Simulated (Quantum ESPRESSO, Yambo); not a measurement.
# FeS2 (Marcasite): G0W0 on several meshes in Yambo, part 2 of 2

Aim: the GW shift of FeS2 (Marcasite) against the k mesh.

Quantum ESPRESSO 7.5 and Yambo 5.3.0; PBE and many-body steps on it, plane waves. Known limits of the many-body steps: not at the basis limit; no spin polarisation; d states lean on the start; coarse k mesh.

So far. Step 4 (4×2×4): The gap on the mesh goes from 0.83 eV to 0.42 eV, a correction of −0.40 eV. Step 5 (Empty states on the mesh, 2×2×4 mesh, 165 bands): On this mesh the gap is 0.838 eV.

The database entry behind the starting cell differs from later determinations by our own check (an axis about 0.6 % short against later determinations), so it need not match the best structure at ambient conditions.

### 6. Conversion and set-up

This step: Yambo 5.3.0; conversion and set-up on PBE, plane waves, norm-conserving pseudopotentials.

Launch:

```bash
$ (cd o/x.save; p2y > p2y.log; mv SAVE ../..); yambo > setup.log
```

What it wrote:

```text
 Yambo, version 5.3.0

 [02] CORE Variables Setup
 =========================

  [02.01] Unit cells
  ==================

  Cell kind             :  Unknown
  Atoms in the cell     :  Fe  S
  number of Fe atoms    :  2
  number of S  atoms    :   4

  List of atomic masses
  Mass of Fe    :  55.84500
  Mass of S     :  32.06000

  List of atomic coordinates    : [cc]
  Fe1       :  0.000000  0.000000  0.000000  order 1
  Fe2       :  4.195192  5.092812  3.184189  order 2
  S1       :  1.703248  3.819609  0.000000  order 3
  S2       :  2.491944  8.912421  3.184189  order 4
[...]
K/Q-points units:
 rlu = crystal or reduced units; cc = cartesian coordinates; iku = interal k-units

 Q [ 1]         [rlu]:  0.000000  0.000000  0.000000
 Q [ 2]         [rlu]:  0.000000  0.000000  0.250000
 Q [ 3]         [rlu]:  0.000000  0.000000 -0.500000
[...]
Q [ 8]         [rlu]: -0.500000  0.000000  0.250000
 Q [ 9]         [rlu]: -0.500000  0.000000 -0.500000
 Q [10]         [rlu]: -0.500000 -0.500000  0.000000
 Q [11]         [rlu]: -0.500000 -0.500000  0.250000
 Q [12]         [rlu]: -0.500000 -0.500000 -0.500000

  [03.01] X indexes
  =================

   [03.01.01] Sigma indexes
   ========================

 [06] Game Over & Game summary
```

### 7. 2×2×4

This step: G0W0 on PBE, plane waves, norm-conserving pseudopotentials.

Contents of gw11.in:

```
HF_and_locXC
gw0
dyson
ppa
em1d
rim_cut
RandQpts= 1000000
RandGvec= 1 RL
EXXRLvcs= 82 Ry
VXCRLvcs= 328 Ry
Chimod= "HARTREE"
% BndsRnXp
 1 | 165 |
%
NGsBlkXp= 10 Ry
% LongDrXp
 1 | 1 | 1 |
%
% GbndRnge
 1 | 165 |
%
DysSolver= "n"
ExtendOut
PPAPntXp= 27.21138 eV
% QPkrange
 5 | 5 | 27 | 30 |
 6 | 6 | 27 | 30 |
 1 | 1 | 27 | 30 |
%
```

Launch:

```bash
$ OMP_NUM_THREADS=1 mpirun -n 4 yambo -F gw11.in -J gw11 -C gw11 > gw11.log
```

What it wrote:

```text
 Yambo, version 5.3.0

 [02] CORE Variables Setup
 =========================

  [... cell, symmetries and grids as in the set-up ...]

  [02.05] Energies & Occupations
  ==============================

  [X] === General ===
  [X] Electronic Temperature                        :  0.000000  0.000000 [eV K]
  [X] Bosonic    Temperature                        :  0.000000  0.000000 [eV K]
  [X] Finite Temperature mode                       : no
  [X] El. density                                   :  0.69436E+24 [cm-3]
  [X] Fermi Level                                   :  12.72963 [eV]

  [X] === Gaps and Widths ===
  [X] Conduction Band Min                           :  0.837764 [eV]
  [X] Valence Band Max                              :  0.000000 [eV]
  [X] Filled Bands                                  :  28
  [X] Empty Bands                                   :   29  165
  [X] Direct Gap                                    :  1.171307 [eV]
  [X] Direct Gap localized at k                     :   6
  [X] Indirect Gap                                  :  0.837764 [eV]
  [X] Indirect Gap between kpts                     :   5   6
  [X] Last valence band width                       :  0.916017 [eV]
  [X] 1st conduction band width                     :  0.947486 [eV]

 [03] Transferred momenta grid and indexing
 ==========================================

 IBZ Q-points                                      :  12
 BZ  Q-points                                      :  16

 K/Q-points units:
 rlu = crystal or reduced units; cc = cartesian coordinates; iku = interal k-units

 Q [ 1]         [rlu]:  0.000000  0.000000  0.000000
 Q [ 2]         [rlu]:  0.000000  0.000000  0.250000
 Q [ 3]         [rlu]:  0.000000  0.000000 -0.500000
[...]
PP Number of Atomic Species                      :  2
  NLCC RL compoments                               :   54623

 [xc] E_xc :  -35.11289 [Ha]
      E_xc :  -70.22578 [Ry]

  Local XC kind (lXC) : Perdew, Burke & Ernzerhof(X)+Perdew, Burke & Ernzerhof(C)
  Non-Local XC kind (nlXC) : Hartree-Fock

  Corrections @ K [1] :  [eV]
 <27|nlXC|27> = -30.31185  0.61821E-17 <27|lXC|27> = -26.41612  0.000000
 <28|nlXC|28> = -27.62402 -0.10028E-16 <28|lXC|28> = -25.54326  0.000000
 <29|nlXC|29> = -9.522353 -0.70991E-17 <29|lXC|29> = -13.29092  0.000000
[...]
Corrections @ K [5] :  [eV]
[...]
Corrections @ K [6] :  [eV]
[...]
<29|nlXC|29> = -21.29525 -0.65875E-17 <29|lXC|29> = -26.79786  0.000000
 <30|nlXC|30> = -21.29792 -0.54185E-17 <30|lXC|30> = -26.79776  0.94408E-16

 [08] Dyson equation: Newton solver
 ==================================

  [08.01] G0W0 (W PPA)
  ====================

  [  GW  ] Bands range     :    1  165
  [GW/PPA] G damping       :  0.100000 [eV]

  QP @ state[ 1 ] K range:  1  1
  QP @ state[ 1 ] b range:  27  30
  QP @ state[ 2 ] K range:   5   6
  QP @ state[ 2 ] b range:  27  30

   Sc/G bands                                       :    1  165
   Sc/G damping                                     :  0.100000 ev
   Sc bands terminator                              : no
   Sx RL components                                 :   6815

   QP @ state[ 1 ] K range                          :  1  1
   QP @ state[ 1 ] b range                          :  27  30
   QP @ state[ 2 ] K range                          :   5   6
   QP @ state[ 2 ] b range                          :  27  30
   GF energies kind                                 : Perdew, Burke & Ernzerhof(X)+Perdew, Burke & Ernzerhof(C)
   GF WF`s kind                                     : Perdew, Burke & Ernzerhof(X)+Perdew, Burke & Ernzerhof(C)
   Xs energies kind                                 : Perdew, Burke & Ernzerhof(X)+Perdew, Burke & Ernzerhof(C)
   Xs WF`s kind                                     : Perdew, Burke & Ernzerhof(X)+Perdew, Burke & Ernzerhof(C)

 [11] Game Over & Game summary
```

Numbers from this step:

```
G0W0 gap on the points computed              : 0.4475 eV
starting gap on the mesh                     : 0.8378 eV
k of the valence top                         : 0, -0.5, 0.25
k of the conduction bottom                   : 0, 0, 0
least direct G0W0 gap on the computed points : 0.8466 eV
Z at the valence top                         : 0.7218
Z at the conduction bottom                   : 0.7860
```

Against G0W0 in Yambo (4×2×4 mesh, 165 bands, screening to 136.1 eV, Godby-Needs plasmon pole), the gap moves by +0.023 eV.

### 8. Side by side

```csv
run,mesh,bands,screening cutoff (eV),DFT gap (eV),gap on the mesh (eV),direct (eV)
4×2×4,4×2×4,165,136.1,0.829,0.424,0.841
2×2×4,2×2×4,165,136.1,0.838,0.447,0.847
```

### 9. Results

```json
{
  "4×2×4": "0.424 eV",
  "2×2×4": "0.447 eV",
  "known limits": "not at the basis limit; no spin polarisation; d states lean on the start; coarse k mesh"
}
```

**Reading.** 2×2×4: +0.023 eV against 4×2×4, +0.009 eV of it in the start. Bands and cutoff are finite, so the gap is not at the basis limit. The miss can reach some tenths of an eV and take either sign; the mesh is an error of its own. In the G0W0 runs levels were corrected at 3 k points alone, so a gap called «on the mesh» is the least over those, and an edge elsewhere would be missed. The 4×2×4 mesh is coarse for this cell, which bears on the long-range parts of exchange and screening. Mesh or cutoff lie under what a gap needs, so these runs test behaviour and cost; their gaps are not to be quoted. The runs have no spin polarisation. For a closed low-spin shell that is the natural state; where a d or f shell is open it is a constraint, and the gap is then not the crystal's own. With d states at the gap, one-shot GW leans hard on its start.

[Paths, hosts, dates, memory and timing lines, banners, echoed tables and standing remarks are left out of the program output.]

[Logs are printed without paths, hosts, clocks, repeated set-up lines and the standing remarks that a program may print on its own settings, such as how far it seeks lower states.]

[Runs of the session that timed out or met a known fault of the program may be left out.]

[Hosts, paths, dates, database ids (printed as entryN), source tags and the programs' standing remarks are cut or masked in the printed files.]
